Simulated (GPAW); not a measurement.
# Quasiparticle gap of SnTe (Fm-3m) in GPAW, part 2 of 2

How does a plane-wave GW calculation on SnTe (Fm-3m) run from the first input to the gap?

GPAW 26.7.0; PBE and many-body steps on it, plane waves. Known limits of the many-body steps: not at the basis limit; model gap, bands may invert with spin-orbit coupling; no spin-orbit coupling; coarse k mesh.

So far. Step 3 (Bands along the symmetry lines): The gap is 0.105 eV, as in the run before at this level. Step 4 (Empty states on the mesh, 4×4×4 mesh, 270 bands): On this mesh the gap is 0.105 eV.

The database entry behind the starting cell differs from later determinations by our own check (about 0.3 % short), so it need not match the best structure at ambient conditions.

**5. Screening and self-energy, 4×4×4 mesh, 260 bands, screening to 150 eV**

Now the one-shot GW correction: screening in the RPA, then the self-energy of the levels asked for.

This step: G0W0 on PBE, plane waves, PAW.

Input file run.py:

```python
import json
import numpy as np
from gpaw.mpi import world
from gpaw.response.g0w0 import G0W0

gw = G0W0('full.gpw',
    filename='gw',
    kpts=[0, 7],
    bands=(8, 12),
    ecut=150,
    nbands=260,
    integrate_gamma='WS',
    ppa=True)
gw.calculate()
res = {mode: {k: v for k, v in r.items() if k != 'sigma_eskwn'}
       for mode, r in gw.all_results.items()}

if world.rank == 0:
    with open('result.json', 'w') as f:
        json.dump(res, f, default=lambda x: x.tolist())
```

Started as:

```console
$ mpirun -n 4 gpaw python run.py
```

Numbers of over 12 decimals in the logs are rounded to 6 here.

What it wrote:

```text
Using integrator: PointIntegrator
FrequencyGridDescriptor(from 0.000+0.000j to 0.000+27.211j eV, 2 points)
Nonperiodic BCs:  [False False False]
Using integrator: PointIntegrator
FrequencyGridDescriptor(from 0.000+0.000j to 0.000+27.211j eV, 2 points)
Nonperiodic BCs:  [False False False]
  ___  _ _ _
 |   || | | |
 | | || | | |
 |__ ||_____|
 |___|

BZ k-points: Symmetries present (total): 48

  [... matrices ...]
64 k-points: 4 x 4 x 4 Monkhorst-Pack grid + [1/8,1/8,1/8]
8 k-points in the irreducible part of the Brillouin zone
       k-points in crystal coordinates                weights
   0:     0.00000000    0.00000000    0.00000000          1/64
   1:     0.25000000    0.25000000    0.00000000          6/64
   2:     0.25000000    0.25000000    0.25000000          8/64
   3:     0.50000000    0.25000000   -0.25000000          6/64
   4:     0.50000000    0.25000000    0.25000000         12/64
   5:     0.50000000    0.50000000    0.00000000          3/64
   6:     0.50000000    0.50000000    0.25000000         24/64
   7:     0.50000000    0.50000000    0.50000000          4/64

Distributing spins, k-points and bands (1 x 2 x 4) over 4 processes
Number of blocks: 1

Quasi particle states:
k-points (IBZ indices): [0, 7]
Band range: (8, 12)
  [... matrices ...]
Computational parameters:
Plane wave cut-off: 150 eV
Number of bands: 260
Coulomb cutoff: None
Broadening: 0.1 eV

fxc modes: GW
Kernel: RPA
Using Godby-Needs plasmon-pole approximation:
  Fitting energy: i*E0, E0 = 1.000 Hartree
Summing all q:

Calculating screened Coulomb potential
No Coulomb truncation
FrequencyGridDescriptor(from 0.000+0.000j to 0.000+27.211j eV, 2 points)
Removing empty qpoint cache files...

Calculating chi0 body with:
    Ground state adapter containing:
    Number of spins: 1
    Number of kpoints: 64
    Number of irreducible kpoints: 8
    Number of completely occupied states: 10
    Number of partially occupied states: 10
    Occupied states memory: 2.109375 M / cpu

    Linear response parametrization:
    q_c: [0.0, 0.0, 0.0]
    Number of frequency points: 2
    Planewave cutoff: 150.0
    Number of bands: 260
    Number of planewaves: 259
    Broadening (eta): 1e-06
    comm.size: 4
    kncomm.size: 4
    blockcomm.size: 1

    Memory estimate of potentially large arrays:
        chi0_wGG: 2.047150 M / cpu
Integrating chi0 body.

Symmetries of q_c:
    Direct symmetries (Uq -> q): 48
    Indirect symmetries (TUq -> q): 0
In total 48 allowed symmetries.

  [... matrices ...]
8 groups of equivalent kpoints. 87.5% reduction.

Integral kind: response function
Integrating chi0 head and wings.

Symmetries of q_c:
    Direct symmetries (Uq -> q): 48
    Indirect symmetries (TUq -> q): 0
In total 48 allowed symmetries.

  [... matrices ...]
8 groups of equivalent kpoints. 87.5% reduction.

Integral kind: response function wings

Calculating chi0 body with:
    Ground state adapter containing:
    Number of spins: 1
    Number of kpoints: 64
    Number of irreducible kpoints: 8
    Number of completely occupied states: 10
    Number of partially occupied states: 10
    Occupied states memory: 2.109375 M / cpu

    Linear response parametrization:
[... the further q-points ...]

Results:
f:      Occupation numbers
eps:     KS-eigenvalues [eV]
vxc:     KS vxc [eV]
exx:     Exact exchange [eV]
sigma:   Self-energies [eV]
dsigma:  Self-energy derivatives
Z:       Renormalization factors
qp:      QP-energies [eV]

k-point 0 (0): (0.000, 0.000, 0.000)                GW
band       f     eps     vxc     exx   sigma  dsigma       Z      qp
                                                                   GW
   8   1.000   4.305 -13.355 -15.236   1.423  -0.314   0.761   3.956
   9   1.000   4.305 -13.355 -15.236   1.423  -0.314   0.761   3.956
  10   0.000   9.802 -12.782  -7.997  -4.861  -0.334   0.750   9.745
  11   0.000   9.802 -12.782  -7.997  -4.861  -0.334   0.750   9.745

k-point 1 (7): (0.500, 0.500, 0.500)                GW
band       f     eps     vxc     exx   sigma  dsigma       Z      qp
                                                                   GW
   8   1.000   4.645 -13.655 -15.312   1.206  -0.305   0.766   4.299
   9   1.000   6.467 -11.454 -10.547  -1.174  -0.281   0.780   6.258
  10   0.000   6.573 -14.338 -12.059  -2.414  -0.289   0.776   6.467
  11   0.000   6.817 -11.564  -8.539  -3.339  -0.290   0.775   6.574
```

Run time: 64 s. Hardware: 4 MPI ranks of AMD EPYC 9R45, shared host; peak memory 1.4 GiB; 4.3 min of CPU time.

This step gave:

* G0W0 gap on the points computed: 0.2085 eV
* least direct G0W0 gap on the computed points: 0.2085 eV
* Z at the valence top: 0.7804
* Z at the conduction bottom: 0.7760
* starting gap on the mesh: 0.1055 eV
* k of the valence top: 0.5, 0.5, 0.5
* k of the conduction bottom: 0.5, 0.5, 0.5

The gap on the mesh goes from 0.11 eV to 0.21 eV, a correction of +0.10 eV.

Limits: finite bands, cutoff and mesh; model gap, bands may invert with spin-orbit coupling; no spin-orbit coupling; coarse k mesh. v1 is the top filled band, c1 the lowest empty one. Levels before and after the correction, in eV, zero at the valence-band top of each column:

```tsv
	conduction bottom	valence top
Kohn-Sham	0.11	0.00
G0W0	0.21	0.00
```

```tsv
	level	energy (eV)
Kohn-Sham	(0.5 0.5 0.5) v2	-1.822
Kohn-Sham	(0.5 0.5 0.5) v1	0.000
Kohn-Sham	(0.5 0.5 0.5) c1	0.105
Kohn-Sham	(0.5 0.5 0.5) c2	0.350
G0W0	(0.5 0.5 0.5) v2	-1.959
G0W0	(0.5 0.5 0.5) v1	0.000
G0W0	(0.5 0.5 0.5) c1	0.208
G0W0	(0.5 0.5 0.5) c2	0.316
```

**6. Where the time went**

Times are wall times on 4 MPI ranks of AMD EPYC 9R45, shared host, good to a factor of about two.

```tsv
step	time	share	memory (GiB)
ground state	3.6 s	5 %	0.62
bands along the symmetry lines	4.6 s	6 %	0.74
empty states on the mesh	5.2 s	7 %	1.1
screening and self-energy	64 s	83 %	1.4
```

**7. Summary of results**

```yaml
pbe_gap: 0.11 eV, direct
g0w0_gap_on_the_mesh: 0.21 eV
gw_settings: 4×4×4 mesh, 260 bands, screening to 150 eV, Godby-Needs plasmon pole
known_limits: not at the basis limit; model gap, bands may invert with spin-orbit coupling; no spin-orbit coupling; coarse k mesh
```

What this shows: G0W0 moves the gap on the mesh from 0.11 eV to 0.21 eV (+0.10 eV), with Z of 0.78 and 0.78 at the edges. Only 2 of the mesh's irreducible points were corrected, so a valley elsewhere could overtake. The dearest step here is «screening and self-energy». Bands and cutoff are finite, so the gap is not at the basis limit. The miss can reach some tenths of an eV and take either sign; the mesh is an error of its own. These stock PAW sets were not made for GW; the filled d or f shell of Te lies in the frozen core, which bears on start and correction. In the G0W0 run levels were corrected at 2 k points alone, so a gap called «on the mesh» is the least over those, and an edge elsewhere would be missed. The 4×4×4 mesh is coarse for this cell, which bears on the long-range parts of exchange and screening. With atoms this heavy and so narrow a gap, spin-orbit coupling can invert the bands. These scalar-relativistic gaps are then model values, not to be set against experiment, and a spin-orbit change taken from DFT can't simply be added.

[Paths, hosts, dates, memory and timing lines, banners, echoed tables and standing remarks are left out of the program output.]

[Logs are printed without paths, hosts, clocks, repeated set-up lines and the standing remarks that a program may print on its own settings, such as how far it seeks lower states.]

[Runs of the session that timed out or met a known fault of the program may be left out.]

[Hosts, paths, dates, database ids (printed as entryN), source tags and the programs' standing remarks are cut or masked in the printed files.]
